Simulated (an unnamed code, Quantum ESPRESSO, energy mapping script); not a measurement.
## VOF2 monolayer: energy mapping under PBE+U (3.52 eV), QE, GBRV

Aim: the exchange couplings of VOF2 monolayer from the energies of a few collinear orders, and the ordering temperature that they give.

Main program and level: Quantum ESPRESSO 7.5; PBE with U = 3.52 eV on V d, ortho-atomic projectors; plane waves, U on orthogonalised atomic orbitals unless named otherwise, collinear spin, no spin–orbit coupling.

**1. Starting point**

The cell holds 4 atoms: 1 V, 1 O and 2 F. Cell: a = 3.103 Å, b = 3.633 Å, c = 17.510 Å, α = 90.0°, β = 90.0°, γ = 90.0°. It derives from VOF2. one layer cut from the bulk crystal, unrelaxed, 15 A of vacuum. Vacuum lies along c.

The cell comes from a database of computed structures, and need not be the one that the compound takes in experiment.

The U corrects the self-interaction that lets semilocal functionals spread d and f electrons too far. Its value here is typed, not computed. These runs use Quantum ESPRESSO.

**2. Which atoms carry moments**

One run in the crystal's own cell, under PBE with U = 2.56 eV on V d, ortho-atomic projectors, Quantum ESPRESSO with GBRV potentials, shows which elements keep a moment. Transition or f elements with 0.3 μB or more enter the spin model; moments induced on other atoms do not.

The input, pw.in:

```
&control
  calculation = 'scf'
  prefix = 'pw'
  outdir = './tmp/'
  pseudo_dir = './pseudo/'
  verbosity = 'low'
/
&system
  ibrav = 0
  nat = 4
  ntyp = 3
  ecutwfc = 45
  ecutrho = 360
  nbnd = 26
  occupations = 'smearing'
  smearing = 'fd'
  degauss = 0.00367493
  nspin = 2
  starting_magnetization(1) = 0.1538
/
&electrons
  conv_thr = 1.0e-08
  electron_maxstep = 120
  mixing_beta = 0.3
  mixing_mode = 'plain'
/
ATOMIC_SPECIES
  V 50.9415 V.upf
  O 15.9990 O.upf
  F 18.9984 F.upf
CELL_PARAMETERS angstrom
  3.10288300 0.00000000 0.00000000
  0.00000000 3.63321200 0.00000000
  0.00000000 0.00000000 17.50976300
ATOMIC_POSITIONS crystal
  V 0.51987800 0.50000000 0.50000000
  O 0.51987800 0.00000000 0.50000000
  F 0.01987800 0.50000000 0.57166800
  F 0.01987800 0.50000000 0.42833200
K_POINTS automatic
  8 7 1 0 0 0
HUBBARD {ortho-atomic}
U V-3d 2.56
```

Command:

```
$ OMP_NUM_THREADS=1 mpirun -n 4 pw.x -nk 4 -in pw.in > pw.out
```

The program printed:

```text
Program PWSCF v.7.5 starts
[...]
unit-cell volume          =    1332.0883 (a.u.)^3
     number of atoms/cell      =            4
[...]
number of electrons       =        33.00
     number of Kohn-Sham states=           26
     kinetic-energy cutoff     =      45.0000  Ry
     charge density cutoff     =     360.0000  Ry
     scf convergence threshold =      1.0E-08
[...]
Exchange-correlation=  SLA  PW   PBX  PBC
[...]
Hubbard projectors: ortho-atomic
     Hubbard parameters of DFT+U (Dudarev formulation) in eV:
[...]
atomic species   magnetization
[...]
4 Sym. Ops. (no inversion) found
[...]
number of k points=    20  Fermi-Dirac smearing, width (Ry)=  0.0037
[...]
Number of occupied Hubbard levels =    3.0000
     Atomic wfc used for Hubbard projectors are orthogonalized
[...]
iteration #  1     ecut=    45.00 Ry     beta= 0.30
[...]
Number of occupied Hubbard levels =    2.0777
[...]
total energy              =    -274.36203956 Ry
     estimated scf accuracy    <       1.52451752 Ry
     total magnetization       =     1.00 Bohr mag/cell
     absolute magnetization    =     1.30 Bohr mag/cell
     iteration #  2     ecut=    45.00 Ry     beta= 0.30
[...]
total energy              =    -274.53765183 Ry
     estimated scf accuracy    <       0.97297205 Ry
     total magnetization       =     1.12 Bohr mag/cell
     absolute magnetization    =     2.28 Bohr mag/cell
     iteration #  3     ecut=    45.00 Ry     beta= 0.30
[...]
total energy              =    -274.69498622 Ry
     estimated scf accuracy    <       0.15757966 Ry
     total magnetization       =     1.00 Bohr mag/cell
     absolute magnetization    =     1.46 Bohr mag/cell
[...]
total energy              =    -274.75214271 Ry
[...]
iteration # 16     ecut=    45.00 Ry     beta= 0.30
[...]
total energy              =    -274.75214272 Ry
     estimated scf accuracy    <       0.00000002 Ry
     total magnetization       =     1.00 Bohr mag/cell
     absolute magnetization    =     1.34 Bohr mag/cell
     iteration # 17     ecut=    45.00 Ry     beta= 0.30
[...]
Magnetic moment per site  (integrated on atomic sphere of radius R)
     atom   1 (R=0.242)  charge=  9.1542  magn=  0.8475
     atom   2 (R=0.242)  charge=  5.0367  magn= -0.1288
     atom   3 (R=0.265)  charge=  6.4890  magn=  0.0003
     atom   4 (R=0.265)  charge=  6.4890  magn=  0.0003
     End of self-consistent calculation
     =================== HUBBARD OCCUPATIONS ===================
     ------------------------ ATOM    1 ------------------------
     Tr[ns(  1)] (up, down, total) =   2.10890  0.96820  3.07710
     Atomic magnetic moment for atom   1 =   1.14070
     SPIN  1
     eigenvalues:
       0.221  0.263  0.282  0.352  0.990
     eigenvectors (columns):
       0.000  0.000 -0.000  0.410 -0.912
      -1.000 -0.000 -0.000  0.000  0.000
[...]
occupation matrix ns (before diag.):
[...]
SPIN  2
     eigenvalues:
[...]
eigenvectors (columns):
[...]
occupation matrix ns (before diag.):
[...]
0.090  0.000  0.000  0.267 -0.000
       0.000  0.000  0.000 -0.000  0.204
     Number of occupied Hubbard levels =    3.0771
 ------ SPIN UP ------------
          k = 0.0000 0.0000 0.0000 (  6821 PWs)   bands (ev):
   -70.4120 -44.2979 -44.1282 -44.0975 -27.2725 -26.7012 -21.9266 -10.4390
    -9.7086  -8.4637  -8.4408  -7.9847  -7.6175  -6.3313  -6.2151  -5.5380
    -5.3666  -4.0238  -3.4746  -2.1052  -0.8847   1.9887   2.4517   2.8083
     4.0352   4.4593
          k = 0.0000 0.1220 0.0000 (  6817 PWs)   bands (ev):
[...]
4.2502   4.7407
          k = 0.0000 0.2440 0.0000 (  6793 PWs)   bands (ev):
[...]
4.8849   5.5433
[...]
k =-0.5000 0.0000 0.0000 (  6820 PWs)   bands (ev):
[...]
k =-0.5000 0.1220 0.0000 (  6790 PWs)   bands (ev):
[...]
k =-0.5000 0.2440 0.0000 (  6788 PWs)   bands (ev):
[...]
------ SPIN DOWN ----------
[...]
k = 0.3750 0.2440 0.0000 (  6785 PWs)   bands (ev):
[...]
k = 0.3750 0.3660 0.0000 (  6808 PWs)   bands (ev):
[...]
k =-0.5000 0.2440 0.0000 (  6788 PWs)   bands (ev):
[...]
7.2604   7.6443
          k =-0.5000 0.3660 0.0000 (  6814 PWs)   bands (ev):
[...]
-9.8148  -9.7883  -8.8834  -8.7295  -8.0962  -7.7467  -7.4221  -6.1375
    -1.2900  -1.1834  -1.1479  -1.0049   1.6005   7.0731   7.6903   7.9785
     8.3047   8.5883
     the Fermi energy is    -4.6604 ev
!    total energy              =    -274.75214273 Ry
     estimated scf accuracy    <          4.9E-09 Ry
     smearing contrib. (-TS)   =      -0.00000005 Ry
     internal energy E=F+TS    =    -274.75214268 Ry
     The total energy is F=E-TS. E is the sum of the following terms:
     one-electron contribution =   -1398.09763737 Ry
     hartree contribution      =     701.15733818 Ry
     xc contribution           =     -45.39964310 Ry
     ewald contribution        =     467.44124546 Ry
     Hubbard energy            =       0.14655414 Ry
     total magnetization       =     1.00 Bohr mag/cell
     absolute magnetization    =     1.34 Bohr mag/cell
     convergence has been achieved in  17 iterations
=------------------------------------------------------------------------------=
   JOB DONE.
=------------------------------------------------------------------------------=
```

It took 87 s on 4 MPI ranks of Intel Xeon Platinum 8259CL at 2.50GHz (Skylake/Cascade Lake), shared host; peak memory 1.2 GiB.

Spin moment in the sphere by atom:

| atom | spin moment in the sphere (μB) |
| --- | --- |
| V1 | 0.848 |
| O2 | -0.129 |
| F3 | 0.000 |
| F4 | 0.000 |

The run ends ferromagnetic; V carries the moments.

**3. Order 1: parallel, cell A of 8 atoms**

Each cell gets its own parallel run on the same mesh, so that most of the mesh error cancels in the differences.

The potential files are GBRV's for PBE; pw.x takes the functional from them.

The input, pw.in:

```
&control
  calculation = 'scf'
  prefix = 'pw'
  outdir = './tmp/'
  pseudo_dir = './pseudo/'
  verbosity = 'low'
/
&system
  ibrav = 0
  nat = 8
  ntyp = 3
  ecutwfc = 45
  ecutrho = 360
  nbnd = 48
  occupations = 'smearing'
  smearing = 'fd'
  degauss = 0.00367493
  nspin = 2
  starting_magnetization(1) = 0.1538
/
&electrons
  conv_thr = 2.0e-08
  electron_maxstep = 120
  mixing_beta = 0.3
  mixing_mode = 'plain'
/
ATOMIC_SPECIES
  V 50.9415 V.upf
  O 15.9990 O.upf
  F 18.9984 F.upf
CELL_PARAMETERS angstrom
  6.20576600 0.00000000 0.00000000
  0.00000000 3.63321200 0.00000000
  0.00000000 0.00000000 17.50976300
ATOMIC_POSITIONS crystal
  V 0.25993900 0.50000000 0.50000000
  V 0.75993900 0.50000000 0.50000000
  O 0.25993900 0.00000000 0.50000000
  O 0.75993900 0.00000000 0.50000000
  F 0.00993900 0.50000000 0.57166800
  F 0.50993900 0.50000000 0.57166800
  F 0.00993900 0.50000000 0.42833200
  F 0.50993900 0.50000000 0.42833200
K_POINTS automatic
  4 7 1 0 0 0
HUBBARD {ortho-atomic}
U V-3d 3.52
```

The program printed:

```text
[banner, memory and clock lines left out]
Program PWSCF v.7.5 starts
[...]
unit-cell volume          =    2664.1766 (a.u.)^3
     number of atoms/cell      =            8
[...]
number of electrons       =        66.00
     number of Kohn-Sham states=           48
     kinetic-energy cutoff     =      45.0000  Ry
     charge density cutoff     =     360.0000  Ry
     scf convergence threshold =      2.0E-08
[...]
Exchange-correlation=  SLA  PW   PBX  PBC
[...]
Hubbard projectors: ortho-atomic
     Hubbard parameters of DFT+U (Dudarev formulation) in eV:
[...]
atomic species   magnetization
[...]
4 Sym. Ops. (no inversion) found
[...]
number of k points=    12  Fermi-Dirac smearing, width (Ry)=  0.0037
[...]
Number of occupied Hubbard levels =    6.0000
     Atomic wfc used for Hubbard projectors are orthogonalized
[...]
iteration #  1     ecut=    45.00 Ry     beta= 0.30
[...]
Number of occupied Hubbard levels =    4.1192
[...]
total energy              =    -548.59494271 Ry
     estimated scf accuracy    <       3.10318584 Ry
     total magnetization       =     2.00 Bohr mag/cell
     absolute magnetization    =     2.73 Bohr mag/cell
     iteration #  2     ecut=    45.00 Ry     beta= 0.30
[...]
total energy              =    -548.99212354 Ry
     estimated scf accuracy    <       1.69465204 Ry
     total magnetization       =     2.21 Bohr mag/cell
     absolute magnetization    =     4.78 Bohr mag/cell
     iteration #  3     ecut=    45.00 Ry     beta= 0.30
[...]
total energy              =    -549.25360511 Ry
     estimated scf accuracy    <       0.29381098 Ry
     total magnetization       =     2.00 Bohr mag/cell
     absolute magnetization    =     3.07 Bohr mag/cell
     iteration #  4     ecut=    45.00 Ry     beta= 0.30
[...]
total energy              =    -549.31343695 Ry
     estimated scf accuracy    <       0.06769698 Ry
     total magnetization       =     2.00 Bohr mag/cell
     absolute magnetization    =     3.73 Bohr mag/cell
     iteration #  5     ecut=    45.00 Ry     beta= 0.30
[...]
total energy              =    -549.31961566 Ry
     estimated scf accuracy    <       0.07290780 Ry
     total magnetization       =     2.00 Bohr mag/cell
     absolute magnetization    =     3.76 Bohr mag/cell
     iteration #  6     ecut=    45.00 Ry     beta= 0.30
[...]
total energy              =    -549.35200316 Ry
     estimated scf accuracy    <       0.12059711 Ry
     total magnetization       =     2.00 Bohr mag/cell
     absolute magnetization    =     3.73 Bohr mag/cell
     iteration #  7     ecut=    45.00 Ry     beta= 0.30
[...]
total energy              =    -549.39278413 Ry
     estimated scf accuracy    <       0.03367875 Ry
     total magnetization       =     2.00 Bohr mag/cell
     absolute magnetization    =     3.31 Bohr mag/cell
     iteration #  8     ecut=    45.00 Ry     beta= 0.30
[...]
total energy              =    -549.39226829 Ry
     estimated scf accuracy    <       0.01650484 Ry
     total magnetization       =     2.00 Bohr mag/cell
     absolute magnetization    =     3.15 Bohr mag/cell
     iteration #  9     ecut=    45.00 Ry     beta= 0.30
[...]
total energy              =    -549.39303006 Ry
     estimated scf accuracy    <       0.00297555 Ry
     total magnetization       =     2.00 Bohr mag/cell
     absolute magnetization    =     3.13 Bohr mag/cell
     iteration # 10     ecut=    45.00 Ry     beta= 0.30
[...]
total energy              =    -549.39361481 Ry
     estimated scf accuracy    <       0.00137735 Ry
     total magnetization       =     2.00 Bohr mag/cell
     absolute magnetization    =     3.14 Bohr mag/cell
[...]
total energy              =    -549.39511208 Ry
[...]
iteration # 15     ecut=    45.00 Ry     beta= 0.30
[...]
total energy              =    -549.39511815 Ry
     estimated scf accuracy    <       0.00000182 Ry
     total magnetization       =     2.00 Bohr mag/cell
     absolute magnetization    =     2.77 Bohr mag/cell
     iteration # 16     ecut=    45.00 Ry     beta= 0.30
[...]
total energy              =    -549.39511891 Ry
     estimated scf accuracy    <       0.00000069 Ry
     total magnetization       =     2.00 Bohr mag/cell
     absolute magnetization    =     2.76 Bohr mag/cell
     iteration # 17     ecut=    45.00 Ry     beta= 0.30
[...]
total energy              =    -549.39511933 Ry
     estimated scf accuracy    <       0.00000009 Ry
[...]
Magnetic moment per site  (integrated on atomic sphere of radius R)
     atom   1 (R=0.121)  charge=  9.1421  magn=  0.8635
     atom   2 (R=0.121)  charge=  9.1421  magn=  0.8641
     atom   3 (R=0.121)  charge=  5.0425  magn= -0.1414
     atom   4 (R=0.121)  charge=  5.0425  magn= -0.1420
     atom   5 (R=0.133)  charge=  6.4929  magn= -0.0034
     atom   6 (R=0.133)  charge=  6.4929  magn= -0.0034
     atom   7 (R=0.133)  charge=  6.4929  magn= -0.0034
     atom   8 (R=0.133)  charge=  6.4929  magn= -0.0034
     End of self-consistent calculation
     =================== HUBBARD OCCUPATIONS ===================
     ------------------------ ATOM    1 ------------------------
     Tr[ns(  1)] (up, down, total) =   2.10517  0.94039  3.04555
     Atomic magnetic moment for atom   1 =   1.16478
     SPIN  1
     eigenvalues:
       0.217  0.261  0.282  0.354  0.991
     eigenvectors (columns):
       0.000  0.000 -0.000  0.411 -0.912
      -1.000  0.000 -0.000  0.000  0.000
      -0.000 -1.000 -0.000  0.000  0.000
       0.000  0.000 -0.000  0.912  0.411
       0.000  0.000 -1.000 -0.000 -0.000
     occupation matrix ns (before diag.):
       0.883 -0.000 -0.000 -0.239  0.000
      -0.000  0.217 -0.000  0.000  0.000
      -0.000 -0.000  0.261  0.000  0.000
      -0.239  0.000  0.000  0.461 -0.000
[...]
SPIN  2
     eigenvalues:
[...]
eigenvectors (columns):
[...]
occupation matrix ns (before diag.):
[...]
------------------------ ATOM    2 ------------------------
     Tr[ns(  2)] (up, down, total) =   2.10556  0.93998  3.04555
     Atomic magnetic moment for atom   2 =   1.16558
     SPIN  1
     eigenvalues:
[...]
eigenvectors (columns):
[...]
occupation matrix ns (before diag.):
[...]
SPIN  2
     eigenvalues:
[...]
eigenvectors (columns):
[...]
occupation matrix ns (before diag.):
       0.102 -0.000  0.000  0.091  0.000
      -0.000  0.195 -0.000  0.000  0.000
       0.000 -0.000  0.183  0.000  0.000
       0.091  0.000  0.000  0.265 -0.000
       0.000  0.000  0.000 -0.000  0.195
     Number of occupied Hubbard levels =    6.0911
 ------ SPIN UP ------------
          k = 0.0000 0.0000 0.0000 ( 13641 PWs)   bands (ev):
   -70.6277 -70.6167 -44.5027 -44.4936 -44.4600 -44.3371 -44.3039 -44.3017
   -27.2616 -26.8593 -26.8192 -26.6888 -21.8855 -21.7425 -10.6170 -10.1643
    -9.6644  -9.1605  -9.0760  -8.4584  -8.4363  -8.3838  -8.1890  -7.9551
    -7.6012  -7.4623  -6.7619  -6.4689  -6.3912  -6.2942  -6.2029  -5.9870
    -5.7061  -5.3220  -4.0564  -3.9957  -3.5581  -3.4332  -2.1688  -1.8873
    -1.5654  -0.8276   1.9847   2.4570   2.8103   4.0399   4.4564   5.7425
          k = 0.0000 0.2440 0.0000 ( 13607 PWs)   bands (ev):
   -70.6275 -70.6168 -44.5115 -44.5021 -44.4594 -44.3365 -44.3034 -44.3011
   -27.2529 -26.8553 -26.8170 -26.6852 -21.7366 -21.5828 -10.6064 -10.1543
    -9.6605  -9.1690  -9.1256  -8.7175  -8.6191  -8.4198  -8.2789  -8.1840
    -7.6850  -7.5915  -7.5132  -6.9878  -6.3888  -6.2700  -6.2368  -6.1462
[...]
k = 0.0000 0.4880 0.0000 ( 13581 PWs)   bands (ev):
[...]
k = 0.0000 0.7320 0.0000 ( 13590 PWs)   bands (ev):
[...]
k = 0.2500 0.0000 0.0000 ( 13605 PWs)   bands (ev):
[...]
k = 0.2500 0.2440 0.0000 ( 13606 PWs)   bands (ev):
[...]
k = 0.2500 0.4880 0.0000 ( 13578 PWs)   bands (ev):
[...]
k = 0.2500 0.7320 0.0000 ( 13572 PWs)   bands (ev):
[...]
k =-0.5000 0.0000 0.0000 ( 13526 PWs)   bands (ev):
[...]
k =-0.5000 0.2440 0.0000 ( 13558 PWs)   bands (ev):
[...]
k =-0.5000 0.4880 0.0000 ( 13568 PWs)   bands (ev):
[...]
k =-0.5000 0.7320 0.0000 ( 13544 PWs)   bands (ev):
[...]
------ SPIN DOWN ----------
          k = 0.0000 0.0000 0.0000 ( 13641 PWs)   bands (ev):
[...]
k = 0.0000 0.2440 0.0000 ( 13607 PWs)   bands (ev):
[...]
k = 0.0000 0.4880 0.0000 ( 13581 PWs)   bands (ev):
[...]
k = 0.0000 0.7320 0.0000 ( 13590 PWs)   bands (ev):
[...]
k = 0.2500 0.0000 0.0000 ( 13605 PWs)   bands (ev):
[...]
k = 0.2500 0.2440 0.0000 ( 13606 PWs)   bands (ev):
[...]
k = 0.2500 0.4880 0.0000 ( 13578 PWs)   bands (ev):
[...]
k = 0.2500 0.7320 0.0000 ( 13572 PWs)   bands (ev):
[...]
k =-0.5000 0.0000 0.0000 ( 13526 PWs)   bands (ev):
[...]
k =-0.5000 0.2440 0.0000 ( 13558 PWs)   bands (ev):
[...]
k =-0.5000 0.4880 0.0000 ( 13568 PWs)   bands (ev):
[...]
k =-0.5000 0.7320 0.0000 ( 13544 PWs)   bands (ev):
[...]
-27.0161 -27.0161 -26.7382 -26.7382 -21.1947 -21.1935 -10.1895 -10.1894
    -9.3912  -9.3911  -9.3614  -9.3613  -9.0683  -9.0682  -8.9161  -8.9161
    -8.6153  -8.6152  -7.6124  -7.6124  -6.4762  -6.4758  -6.3567  -6.3561
    -1.1421  -1.1407  -1.0691  -1.0679  -0.9449  -0.9443  -0.6990  -0.6983
     1.1971   1.1977   5.1466   5.1466   5.4097   5.4097   5.9731   5.9731
     the Fermi energy is    -4.6991 ev
!    total energy              =    -549.39511942 Ry
     estimated scf accuracy    <       0.00000001 Ry
     smearing contrib. (-TS)   =      -0.00000002 Ry
     internal energy E=F+TS    =    -549.39511941 Ry
     The total energy is F=E-TS. E is the sum of the following terms:
     one-electron contribution =   -2795.93373516 Ry
     hartree contribution      =    1402.05742486 Ry
     xc contribution           =     -90.79881381 Ry
     ewald contribution        =     934.88249093 Ry
     Hubbard energy            =       0.39751378 Ry
     total magnetization       =     2.00 Bohr mag/cell
     absolute magnetization    =     2.76 Bohr mag/cell
     convergence has been achieved in  19 iterations
```

Run time: 4.8 min. Hardware: 4 MPI ranks; peak memory 2.2 GiB; 19 min of CPU time.

Spin moment in the sphere by atom:

| atom | spin moment in the sphere (μB) |
| --- | --- |
| V1 | 0.864 |
| V2 | 0.864 |
| O3 | -0.141 |
| O4 | -0.142 |
| F5 | -0.003 |
| F6 | -0.003 |
| F7 | -0.003 |
| F8 | -0.003 |

The run ends ferromagnetic.

[end of part 1 of 2]

[Logs and program files are shortened in this print: banners, set-up blocks, solver, clock and traceback lines can be left out without a mark of their own.]

[Logs are printed without paths, hosts, clocks, repeated set-up lines and the standing remarks that a program may print on its own settings, such as how far it seeks lower states.]

[Hosts, paths, dates, database ids (printed as entryN), source tags and the programs' standing remarks are cut or masked in the printed files.]

[Where a cell is said to come from a database of computed structures, the database is the Materials Project.]
